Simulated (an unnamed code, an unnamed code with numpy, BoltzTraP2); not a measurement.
## HBr: Seebeck coefficient, 300 K against p-type doping, fitted and tested on a withheld row

The database entry behind the starting cell is an old determination (1933), so it need not match the best structure at ambient conditions.

System: HBr, 1 H and 1 Br in the cell, space group Fmmm. Cell as run: a = 6.134, b = 4.656, c = 4.647 Å, angles 82.5, 48.8, 48.7°, 2 atoms. From the study “Carriers in HBr”.

Method: DFT PBE, scalar-relativistic, plane waves, PAW (unnamed code). Settings shared by all rows: cutoff 420 eV. Semilocal functionals usually give gaps that are too small, and light masses that are too light along with them. Spin–orbit coupling is left out, which can shift and split bands of the heavier elements.

Boltzmann transport in rigid bands with a constant relaxation time, without phonon drag. Mean of the diagonal.

Computed values, one withheld:

| p-type doping (cm⁻³) | Seebeck coefficient, 300 K (μV/K) |
| --- | --- |
| 1.000e17 | ? |
| 1.000e18 | 845.3 |
| 3.000e18 | 750.6 |
| 1.000e19 | 646.9 |
| 3.000e19 | 552.3 |
| 1.000e20 | 448.6 |
| 3.000e20 | 354.3 |
| 1.000e21 | 251.7 |

Q: Choose a law, fit it, and give the withheld Seebeck coefficient, 300 K (p-type doping = 1.000e17 cm⁻³).

**Law.** For a non-degenerate semiconductor the Seebeck coefficient moves by (k/e) ln 10 = 198 μV/K for each decade of carriers, a straight line in log10 n. Only rows with |S| over 200 μV/K (a picked bound, near the onset of degeneracy) and past any maximum of |S| are used. In symbols, S = c0 + c1 log10 n, with Seebeck coefficient, 300 K in μV/K.

**Fit.** Least squares on 7 rows: the means are 19.4901 for log10 n and 549.957 for the value; the sums about the means are Sxx = 7.00091 and Sxy = -1386.02. So c1 = Sxy/Sxx = -197.977 and c0 = 549.957 − c1 × 19.4901 = 4408.56.

| p-type doping (cm⁻³) | log10 n | computed | fit | computed − fit |
| --- | --- | --- | --- | --- |
| 1.000e18 | 18 | 845.3 | 844.97 | 0.33 |
| 3.000e18 | 18.477 | 750.6 | 750.54 | 0.06 |
| 1.000e19 | 19 | 646.9 | 647.00 | -0.10 |
| 3.000e19 | 19.477 | 552.3 | 552.56 | -0.26 |
| 1.000e20 | 20 | 448.6 | 449.02 | -0.42 |
| 3.000e20 | 20.477 | 354.3 | 354.58 | -0.28 |
| 1.000e21 | 21 | 251.7 | 251.04 | 0.66 |

The slope is -198 μV/K a decade, 100 % of the non-degenerate 198.

**Prediction.** At p-type doping = 1.000e17 cm⁻³, log10 n = 17, so the law predicts 1042.95 μV/K. The computed value is 1043.7 μV/K, 0.75 above the prediction (0.1 % of it). The row lies beyond the fitted rows, so this is an extrapolation. The miss is 2.1 times the rms residual of the fit, 0.35.

Measured cost of this study's runs, whether or not they are used above (unnamed code, PBE, HBr, 2 atoms, cutoff 420 eV), all on 2 threads of Arm Neoverse V2, shared host:

| run | k-mesh | dense mesh | runs | wall time |
| --- | --- | --- | --- | --- |
| SCF | 6×6×6 | – | 1 | 0.61 s |
| cell relaxation | 12×12×12 | – | 1 | 1.8 min |
| cell relaxation | 10×10×10 | – | 2 | 6.3 to 6.8 s each |
| SCF, dense-mesh levels and bands, from a saved state | 10×10×10 | 12×12×12 | 1 | 6.5 s |
| SCF and states at listed k-points, from a saved state | 10×10×10 | – | 3 | 3.4 to 4.6 s each |

[Hosts, paths, dates, database ids (printed as entryN), source tags and the programs' standing remarks are cut or masked in the printed files.]
